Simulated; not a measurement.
# MgF2 (P4_2/mnm): In_Mg, q = 0, part 2 of 2

One charge state (0) of a substitutional impurity in MgF2 (P4_2/mnm), run in a cell of 72 host atoms with 1 Mg taken out and 1 In put in.

Plane-wave PAW DFT, PBEsol; relaxation and single points of a defect supercell.

So far: The structure; Relaxing the atoms, PBEsol.

### 3. Levels and charges at this geometry

Level of this step: plane-wave PAW DFT, PBEsol; single point of a neutral defect supercell on the structure relaxed with PBEsol; PAW set soft_1.

Defect states can disperse in a cell of this size, so the energy is taken again at a 2×2×2 shifted mesh, on the relaxed structure. This run also reports how far each state near the gap is spread, and the spin density at the nuclei.

The sampling is now a 2×2×2 shifted mesh.

The input, q0_M1.point/input.yaml:

```yaml
crystal:
  checkpoint: "../q0_M1.relax.run"
  host: checkpoint
basis:
  ecutwfc: 420
  xc_grid: 2
hamiltonian:
  xc: pbesol
  pseudopotentials: { kind: paw, paw: { folder: soft_1 }, xc_functional: pbe }
kpoints:
  mp_grid: { grid: [2, 2, 2], shift: [0.5, 0.5, 0.5] }
magnetization:
  spin_polarized: true
  initial_magnetization: 1
  spin_locking: { lock_magnetization: hard }
scf:
  occupations: { method: fermi_dirac, width: 0.01 }
  max_iter: 60
output:
  forces: true
  eigenvalues: true
  charged_corrections:
    epsilon: [2.03, 2.03, 2.06]
    static_epsilon: [5.73, 5.73, 4.84]
    defect_position: [0.5, 0.5, 0.666667]
  eigenstates: { localisation: true }
  populations: true
  efg: {}
checkpoint:
  read: "../q0_M1.relax.run"
  write: "../q0_M1.point.run"
  compress: false
  write_wavefunctions: false
  write_every: 100000
```

The run is started by

```
$ dft run input.yaml --threads 4 --pin off --max-ram 7536MiB --backend cpu --events-out ev --progress --plain --runs-dir out
```

Numbers of over 12 decimals in the logs are rounded to 6 here.

Output:

```text
[...]
crystal.checkpoint: the structure is that of <dir>, a `relax` run, at its step 5: its result, under pbesol at a charge of 0 e; 72 atoms read, 0 with a starting moment; crystal.structure_sha256 for this input is
In: output.efg is read without spin–orbit coupling, which moves field gradients at and beside such atoms by some per cent and up to a factor of two; PAW files take it under magnetization.noncollinear and magnetization.spin_orbit
[...]
Crystal: 72 atoms, lattice volume = 791.292 Å³
Basis set: ecut = 420 eV, 15483 PW (Γ), exchange–correlation on 128×128×128 points (8 copies of the dense FFT grid, shifted against one another)
Bands: 362, of which v1, the nominal top of the filled ones, is band 290 counted from 1 (289 counted from 0)
Symmetry: 1 space group operations
[...]
k-points: 4 of 8 (time reversal used)
[...]
Stability of the state it starts from, as read at its close in the collinear treatment: not read negative (Ritz values of 1 − χ₀K, real part plus size of imaginary part, from 1.0 to 1.4, by its mixing steps under no symmetry); [...]
Starting moments: Σ|m| = 1 μB on 72 of 72 sites; this step starts from the density that it was given
[...]
iter 1 solved again at ethr=2.86e-8 eV; its pass at ethr=3.10e-3 eV (dr2=1.65e-4 eV) is discarded
[...]
SCF iter   5: F=-88038.464327 eV  HF=-88038.464327 eV  |F-HF|=3.64e-10  |Δ(HF+E_count)|=   1.69e-9  Δρ=1.96e-7 (↑1.76e-7 ↓1.96e-7)  dr2=6.93e-10  dr2_m=2.20e-11  M=1.000 μB ∫|m|=1.062 μB  ethr=1.00e-12  ⟨swp⟩=2.5  Hψ=5240  notcnv=0
SCF 1 converged in 5 iterations: F = -88038.464327 eV  dr2 = 6.93e-10
[...]
SCF converged after 5 iterations
Magnetization: 1.0000 μB (290.0000 up, 289.0000 down)
Absolute magnetization: 1.0315 μB (∫|ρ↑−ρ↓|, with the PAW one-centre terms)
[...]
Per-site moments (μB) at R_I (Å): [(9.703951618290935e-5, 0.819609), (1.964491974463001e-5, 0.814003), (0.00105214, 0.820600), [... 69 left out ...]
Free energy (F): -88038.464327 eV
[...]
Internal energy: -88038.464327 eV  (E = F + TS)
E sigma→0 (E₀):  -88038.464327 eV
Fermi energy:    7.463743 (↑ 8.669511, ↓ 5.018306) eV
[...]
--- Forces (eV/Å), atoms counted from 1 ---
  atom   1  Mg     0.00025471     0.00063665    -0.00029786
  atom   2  Mg     0.00083323    -0.00073282    -0.00057834
  [... 12 atoms left out ...]
  atom  15  F      0.00115318     0.00002523     0.00090149
  [... 12 atoms left out ...]
  atom  28  F      0.00160772    -0.00216542     0.00174437
  [... 5 atoms left out ...]
  atom  34  F      0.00093760    -0.00053487    -0.00107833
  [... 13 atoms left out ...]
  atom  48  F      0.00087132    -0.00121012    -0.00183570
  [... 2 atoms left out ...]
  atom  51  F     -0.00017912    -0.00044705    -0.00003886
  [... 2 atoms left out ...]
  atom  54  F      0.00113204    -0.00150121     0.00176558
  [... 1 atom left out ...]
  atom  56  Mg     0.00018113    -0.00031095    -0.00391866
  [... 5 atoms left out ...]
  atom  62  Mg    -0.00098596     0.00082892     0.00383421
  [... 5 atoms left out ...]
  atom  68  In    -0.00556623     0.00598743    -0.00008356
  [... 2 atoms left out ...]
  atom  71  F      0.00018251    -0.00120138    -0.00033061
  [... 1 atom left out ...]
  max |Σ_I F_I| component: 3.06e-6 eV/Å
--- PAW observables at the nuclei: V_zz in 10²¹ V/m², potentials from the cell's mean, atoms counted from 1 ---
  [... 28 lines on atoms farther from the defect left out ...]
  atom  15  F  V_zz =    -5.432967   η = 0.4426   by run symmetry: allowed
            electrostatic potential = -735.678177 V   contact ρ = 3116.117589 e/Å³   contact ρ_s (e/Å³): all electrons +1.319795, valence +1.468465
  [... 24 lines on atoms farther from the defect left out ...]
  atom  28  F  V_zz =    -5.675573   η = 0.4205   by run symmetry: allowed
[...]
atom  34  F  V_zz =    -5.675973   η = 0.4200   by run symmetry: allowed
[...]
atom  48  F  V_zz =    -5.643402   η = 0.4091   by run symmetry: allowed
[...]
atom  51  F  V_zz =    -4.659906   η = 0.3165   by run symmetry: allowed
[...]
atom  54  F  V_zz =    -5.643315   η = 0.4088   by run symmetry: allowed
[...]
atom  56  Mg V_zz =    +0.403565   η = 0.0623   by run symmetry: allowed
[...]
atom  62  Mg V_zz =    +0.404130   η = 0.0654   by run symmetry: allowed
[...]
atom  68  In V_zz =    +5.580227   η = 0.1462   by run symmetry: allowed
[...]
atom  71  F  V_zz =    -5.433374   η = 0.4429   by run symmetry: allowed
[...]
--- Band table (eV; the first three rows and the last of 8) ---
[...]
[... further k-points left out ...]
--- Löwdin populations: 72 sites ---
  site symbol       q [e]    m [muB]
     0     Mg      8.3445     0.0002
     1     Mg      8.3437     0.0001
  [... 12 atoms left out ...]
    14      F      7.6563     0.0466
  [... 12 atoms left out ...]
    27      F      7.6658     0.0433
  [... 5 atoms left out ...]
    33      F      7.6658     0.0433
  [... 13 atoms left out ...]
    47      F      7.6650     0.0454
  [... 2 atoms left out ...]
    50      F      7.7685     0.0016
  [... 2 atoms left out ...]
    53      F      7.6650     0.0454
  [... 1 atom left out ...]
    55     Mg      8.3421     0.0103
  [... 5 atoms left out ...]
    61     Mg      8.3421     0.0103
  [... 5 atoms left out ...]
    67     In     12.1374     0.6239
  [... 2 atoms left out ...]
    70      F      7.6563     0.0465
  [... 1 atom left out ...]
  spilling = 0.004196 (of n_electrons = 579.000000)
```

The job ended after 3 min (4 threads of Arm Neoverse V1, shared host; peak memory 5.3 GiB).

The column dr2 measures how far the density is from self-consistency, as an energy; F and HF (Harris–Foulkes) agree once it is small.

Under PBEsol at a 2×2×2 shifted mesh the largest force component on this structure is 0.01 eV/Å.

From eigenstates.tsv, first k-point; energies on the run's zero. The participation number counts the atoms that a state is spread over, of 72; bands count from 0.

| spin | band | energy (eV) | occupation | participation | largest share on | share |
| --- | --- | --- | --- | --- | --- | --- |
| down | 283 | 2.057 | 1.00 | 30.7 | F23 | 0.05 |
| down | 284 | 2.064 | 1.00 | 29.0 | F41 | 0.07 |
| down | 285 | 2.109 | 1.00 | 22.6 | F9 | 0.11 |
| down | 286 | 2.128 | 1.00 | 30.3 | F3 | 0.07 |
| down | 287 | 2.154 | 1.00 | 23.4 | F41 | 0.07 |
| down | 288 | 2.336 | 1.00 | 40.8 | F60 | 0.04 |
| down | 289 | 7.702 | 0.00 | 5.1 | In68 | 0.40 |
| down | 290 | 10.168 | 0.00 | 67.6 | In68 | 0.03 |
| down | 291 | 10.947 | 0.00 | 40.1 | In68 | 0.08 |
| down | 292 | 11.117 | 0.00 | 55.6 | F3 | 0.04 |
| down | 293 | 11.607 | 0.00 | 48.1 | F11 | 0.05 |
| up | 284 | 2.049 | 1.00 | 27.7 | F41 | 0.08 |
| up | 285 | 2.104 | 1.00 | 23.7 | F9 | 0.10 |
| up | 286 | 2.119 | 1.00 | 27.2 | F3 | 0.09 |
| up | 287 | 2.148 | 1.00 | 23.0 | F41 | 0.07 |
| up | 288 | 2.329 | 1.00 | 40.7 | F60 | 0.04 |
| up | 289 | 7.227 | 1.00 | 5.0 | In68 | 0.40 |
| up | 290 | 10.136 | 0.00 | 68.3 | In68 | 0.02 |
| up | 291 | 10.778 | 0.00 | 24.1 | In68 | 0.14 |
| up | 292 | 11.058 | 0.00 | 51.3 | In68 | 0.05 |
| up | 293 | 11.588 | 0.00 | 48.2 | F11 | 0.05 |
| up | 294 | 11.793 | 0.00 | 31.0 | In68 | 0.13 |

Under PBEsol at the first k-point of a 2×2×2 shifted mesh, the highest filled state is spin up, spread over 5 of 72 atoms, and the lowest empty one, 0.47 eV above it, is spin down, spread over 5 of 72 atoms.

Löwdin populations of the atoms near the centre, and their excess over far atoms of the same element, which can also hold differences between inequivalent host sites (the log counts sites from 0):

| atom | distance from the centre (Å) | electrons | excess |
| --- | --- | --- | --- |
| In68 | 0.02 | 12.137 | - |
| F71 | 2.18 | 7.656 | -0.120 |
| F15 | 2.19 | 7.656 | -0.120 |
| F28 | 2.23 | 7.666 | -0.110 |
| F34 | 2.24 | 7.666 | -0.110 |
| F48 | 2.25 | 7.665 | -0.111 |
| F54 | 2.26 | 7.665 | -0.111 |
| Mg62 | 3.12 | 8.342 | -0.002 |

The largest moments in the atoms' spheres: In68 0.18, F15 0.05, F71 0.05, F48 0.05, F54 0.05, F28 0.05 μB.

Contact couplings A = (2/3) μ0 ge μB gN μN ρs / (2S h), for each element's most abundant magnetic isotope:

| atom | isotope | distance from the centre (Å) | contact spin density (e/Å³) | A (MHz) |
| --- | --- | --- | --- | --- |
| In68 | 115In | 0.02 | 102 | 14920.1 |
| F15 | 19F | 2.19 | 1.32 | 822.9 |
| F71 | 19F | 2.18 | 1.32 | 822.0 |
| F48 | 19F | 2.25 | 1.12 | 699.0 |
| F54 | 19F | 2.26 | 1.12 | 698.7 |
| F34 | 19F | 2.24 | 1.08 | 673.1 |
| F28 | 19F | 2.23 | 1.08 | 673.1 |
| F53 | 19F | 3.51 | 0.0616 | 38.4 |
| F51 | 19F | 3.50 | 0.0615 | 38.3 |
| F35 | 19F | 3.51 | 0.0535 | 33.4 |

From the caveats of place-levels on the PBEsol run of this state at a 2×2×2 shifted mesh, each cut to its opening words:

- charge 0 (1 μB): its alignment with the host at atomic sites is doubtful: the mean over the far sites moves by +0.0558 eV from their farther parts to their nearer, more than [...]
- charge 0 (1 μB): its displacements don't fall off away from the defect: farther atoms stand 0.013 Å off the host's places
- charge 0 (1 μB): flagged: stability check not made

### 4. Outcome

```json
{"charge": "0", "total moment": "1.00 μB, locked in the input", "energy gained in the first finished relaxation of this state as set up": "2.83 eV, from the randomly displaced start", "largest displacement from the ideal sites": "0.26 Å", "neighbours of In68": "F 2.18, F 2.18, F 2.24, F 2.24, F 2.25, F 2.25 Å", "move of In68 off its site": "0.02 Å", "highest filled state at the first k-point": "spin up, spread over 5 of 72 atoms", "lowest empty state at the first k-point": "0.47 eV above it, spin down, spread over 5 of 72 atoms", "largest contact hyperfine coupling": "14920 MHz (115In, In68)"}
```

At charge 0 the cell relaxes by 2.83 eV from its start (a figure that depends in part on that start) in its first finished relaxation; after the last one (PBEsol) atoms stand up to 0.26 Å from the ideal sites; at the first k-point the highest filled state is spread over 5 of 72 atoms and the lowest empty one lies 0.47 eV above it. place-levels (PBEsol) holds charge 0 at 1 μB, and puts (+1/0) at 4.89 eV and (0/−1) at 5.26 eV above the valence top, with a gap of 6.89 eV. The energy fell by 2.832 eV from the randomly displaced start; against the sites as typed, F48 ends farthest off, by 0.26 Å, once the mean shift is taken out. Limits: PBEsol makes the gap too small and tends to spread out bound carriers; spin–orbit coupling, which can matter with heavy atoms, is left out.

[Logs are printed without paths, hosts, clocks, repeated set-up lines and the standing remarks that a program may print on its own settings, such as how far it seeks lower states.]

[Hosts, paths, dates, database ids (printed as entryN), source tags and the programs' standing remarks are cut or masked in the printed files.]

[A defect's name tells the site on which it was built; relaxed atoms can leave that site.]

[For some hosts the program warned that the k-mesh of the response run may be too coarse for force constants and the static dielectric constant; such warnings are not shown here.]
